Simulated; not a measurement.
# ZnS (F-43m): V_Zn, q = −1, part 2 of 2

Aim: the structure, spin and electronic states of V_Zn in ZnS (F-43m) with charge −1. The model is a cell of 250 host atoms with 1 Zn taken out.

Plane-wave PAW DFT, PBEsol; relaxation and single points of a defect supercell at fixed charge in a uniform background.

So far. Step 3 (Single point): The largest moments in the atoms' spheres: S68 0.07, S76 0.07, S66 0.07, S116 0.06, S70 0.01, S20 0.01 μB.

### 4. Single point on the relaxed structure

Level of this step: plane-wave PAW DFT, PBEsol; single point of a supercell at fixed charge in a uniform background; PAW set soft_1.

The energy is taken again at one point at (¼, ¼, ¼), on the same structure. This run also reports how far each state near the gap is spread, and the spin density at the nuclei.

The sampling is now one point at (¼, ¼, ¼).

File qm1_M1.quarter/input.yaml:

```yaml
crystal:
  checkpoint: "../qm1_M1.relax_smeared.run"
  host: checkpoint
total_charge: -1
basis:
  ecutwfc: 420
  xc_grid: 2
hamiltonian:
  xc: pbesol
  pseudopotentials: { kind: paw, paw: { folder: soft_1 }, xc_functional: pbe }
kpoints:
  mp_grid: { grid: [1, 1, 1], shift: [0.25, 0.25, 0.25] }
magnetization:
  spin_polarized: true
  initial_magnetization: 1
  spin_locking: { lock_magnetization: hard }
scf:
  occupations: { method: fermi_dirac, width: 0.01 }
  max_iter: 60
output:
  forces: true
  charged_corrections:
    epsilon: 6.08
    static_epsilon: 8.98
    defect_position: [0.4, 0.4, 0.6]
  eigenvalues: true
  eigenstates: { localisation: true }
  efg: {}
checkpoint:
  read: "../qm1_M1.relax_smeared.run"
  write: "../qm1_M1.quarter.run"
  compress: false
  write_wavefunctions: false
  write_every: 100000
```

Started as:

```console
> dft run input.yaml --threads 32 --pin off --max-ram 84787MiB --backend cuda --events-out ev --progress --plain --runs-dir out --max-vram 78GiB
```

Numbers of over 12 decimals in the logs are rounded to 6 here.

Log:

```text
[...]
GPU FFT provider: cuFFT
GPU libraries: cuBLAS 13.8.1, cuFFT 12.4.0, cuSOLVER 12.3.2
[...]
Crystal: 249 atoms, lattice volume = 4802.399 Å³
Basis set: ecut = 420 eV, 93729 PW (Γ), exchange–correlation on 256×256×256 points (8 copies of the dense FFT grid, shifted against one another)
Bands: 1369, of which v1, the nominal top of the filled ones, is band 1120 counted from 1 (1119 counted from 0)
Symmetry: 1 space group operations
[...]
k-points: 1
[...]
GPU buffer pool allocated for 2097152 grid points (all kernels)
[...]
GPU projectors: on the FFT box's points about the atoms, with room for 2223506 of them (8 bands a pass); [...]
[...]
SCF iter   1: F=—  HF=-517638.220814 eV  |Δ(HF+E_count)|=         —  Δρ=6.47e-4 (↑1.35e-4 ↓6.47e-4)  dr2=7.35e-2  dr2_m=4.64e-3  M=1.000 μB ∫|m|=1.073 μB  Hψ=39425
[...]
Absolute magnetization: 1.0677 μB (∫|ρ↑−ρ↓|, with the PAW one-centre terms)
[...]
Per-site moments (μB) at R_I (Å): [(5.54172990335223e-5, 0.956543), (0.00467216, 0.956971), (7.988119023409229e-5, 0.956781), [... 6 left out ...]
Free energy (F): -517638.208262 eV
[...]
Internal energy: -517638.192291 eV  (E = F + TS)
E sigma→0 (E₀):  -517638.200277 eV
Entropy (-TS):   -0.015971 eV (-0.064 meV/atom)
Fermi energy:    6.094845 (↑ 7.148917, ↓ 6.094845) eV
[...]
--- Forces (eV/Å), atoms counted from 1 ---
  atom   1  Zn    -0.00427661     0.00092418     0.00040877
  atom   2  S      0.00133778    -0.00012055     0.00088498
  [... 4 atoms left out ...]
  [... 243 more lines of this table ...]
  max |Σ_I F_I| component: 9.91e-6 eV/Å
--- PAW observables at the nuclei: V_zz in 10²¹ V/m², potentials from the cell's mean, atoms counted from 1 ---
  [...]
E_corr1          = +0.202724  (monopole, q²α_M/2εL)
[...]
--- Band table (eV) ---
[...]
[key lines of the parts left out:]
SCF converged after 18 iterations
Magnetization: 1.0000 μB (1120.0000 up, 1119.0000 down)
```

Elapsed: 37 s, on 1 × NVIDIA GB200 with 32 threads of Arm Neoverse V2, shared host; peak memory 6.5 GiB; 9.3 min of CPU time.

In the SCF lines HF is the Harris–Foulkes energy and dr2 the Hartree energy of the density residual, in eV; the loop may stop once dr2 is under the threshold and the program's other checks hold. Hψ counts applications of the Hamiltonian.

Under PBEsol at one point at (¼, ¼, ¼) the largest force component on this structure is 0.09 eV/Å.

From eigenstates.tsv, first k-point; energies on the run's zero. The participation number counts the atoms that a state is spread over, of 249; bands count from 0.

```
spin  band  energy (eV)  occupation  participation  largest share on  share
down  1114        5.730        1.00          133.2               S68   0.02
down  1115        5.856        1.00           90.6               S76   0.06
down  1116        5.856        1.00           90.7               S68   0.07
down  1117        6.066        0.94            6.5               S66   0.37
down  1118        6.093        0.54           17.4              S116   0.18
down  1119        6.094        0.52           16.7               S68   0.21
down  1120        8.265        0.00          243.4              Zn41   0.01
down  1121        9.069        0.00          243.2              Zn15   0.01
down  1122        9.208        0.00          211.6              Zn65   0.01
down  1123        9.320        0.00          221.5               Zn5   0.01
down  1124        9.324        0.00          227.6              Zn53   0.01
  up  1114        5.715        1.00          121.7              S116   0.04
  up  1115        5.824        1.00           73.9               S68   0.08
  up  1116        5.825        1.00           73.6              S116   0.08
  up  1117        6.022        1.00            8.5               S66   0.32
  up  1118        6.024        1.00           39.0               S76   0.10
  up  1119        6.026        1.00           33.9              S116   0.13
  up  1120        8.262        0.00          243.5              Zn41   0.01
  up  1121        9.067        0.00          243.4              Zn15   0.01
  up  1122        9.208        0.00          212.9              Zn65   0.01
  up  1123        9.319        0.00          222.0               Zn5   0.01
  up  1124        9.323        0.00          227.7              Zn53   0.01
```

The largest moments in the atoms' spheres: S68 0.08, S76 0.08, S116 0.07, S66 0.03, S60 0.01, S20 0.01 μB.

Isotropic hyperfine couplings from the contact spin densities (Fermi contact term with core polarisation, no dipolar part), the largest:

| atom | isotope | distance from the centre (Å) | contact spin density (e/Å³) | A (MHz) |
| --- | --- | --- | --- | --- |
| S68 | 33S | 2.22 | 0.263 | 13.4 |
| S76 | 33S | 2.22 | 0.253 | 12.9 |
| S116 | 33S | 2.21 | 0.241 | 12.3 |
| Zn128 | 67Zn | 3.71 | -0.0751 | -3.1 |
| Zn119 | 67Zn | 3.71 | -0.0745 | -3.1 |
| Zn79 | 67Zn | 3.71 | -0.0738 | -3.1 |
| Zn136 | 67Zn | 3.71 | -0.0734 | -3.0 |
| Zn176 | 67Zn | 3.71 | -0.0731 | -3.0 |
| Zn134 | 67Zn | 3.71 | -0.0713 | -3.0 |
| Zn87 | 67Zn | 3.71 | -0.0710 | -2.9 |

From the caveats of place-levels on the PBEsol run of this state at one point at (¼, ¼, ¼), each cut to its opening words:

- charge −1 (1 μB): how wide its charge is, is not read beside other atoms or cores, and a band state would take no correction

### 5. Summary of results

* charge: −1
* total moment: 1.00 μB, locked in the input
* energy gained in the first finished relaxation of this state as set up: 2.06 eV, from the randomly displaced start
* largest displacement from the ideal sites: 0.11 Å
* atoms nearest to the centre: S 2.21, S 2.21, S 2.22, S 2.22, Zn 3.71, Zn 3.71, Zn 3.71, Zn 3.71, Zn 3.71, Zn 3.71, Zn 3.71, Zn 3.71, Zn 3.71, Zn 3.71 Å
* correction by place-levels, image charge and alignment (PBEsol): 0.20 eV
* largest moment in an atom's sphere: 0.07 μB on S68, 2.2 Å from the centre; 3 others come within a tenth of that
* states at the filling edge: filled in part
* largest moment in an atom's sphere: 0.08 μB on S68, 2.2 Å from the centre; 2 others come within a tenth of that

In words: At charge −1 the cell relaxes by 2.06 eV from its start (a figure that depends in part on that start) in its first finished relaxation; after the last one (PBEsol) atoms stand up to 0.11 Å from the ideal sites. place-levels (PBEsol) holds charge −1 at 1 μB, and puts (−1/−2) at 0.57 eV above the valence top, with a gap of 2.08 eV. The energy fell by 2.057 eV from the randomly displaced start; against the sites as typed, S66 ends farthest off, by 0.11 Å. Under PBEsol at one point at (¼, ¼, ¼), some levels at the filling edge are filled in part, under a smearing of 0.01 eV. Fixed occupations did not converge here, and a width of 0.01 eV did. Keep in mind: one k-point off the zone centre stands for the whole zone; PBEsol makes the gap too small and tends to spread out bound carriers.

[Logs are printed without paths, hosts, clocks, repeated set-up lines and the standing remarks that a program may print on its own settings, such as how far it seeks lower states.]

[Hosts, paths, dates, database ids (printed as entryN), source tags and the programs' standing remarks are cut or masked in the printed files.]

[A defect's name tells the site on which it was built; relaxed atoms can leave that site.]

[For some hosts the program warned that the k-mesh of the response run may be too coarse for force constants and the static dielectric constant; such warnings are not shown here.]
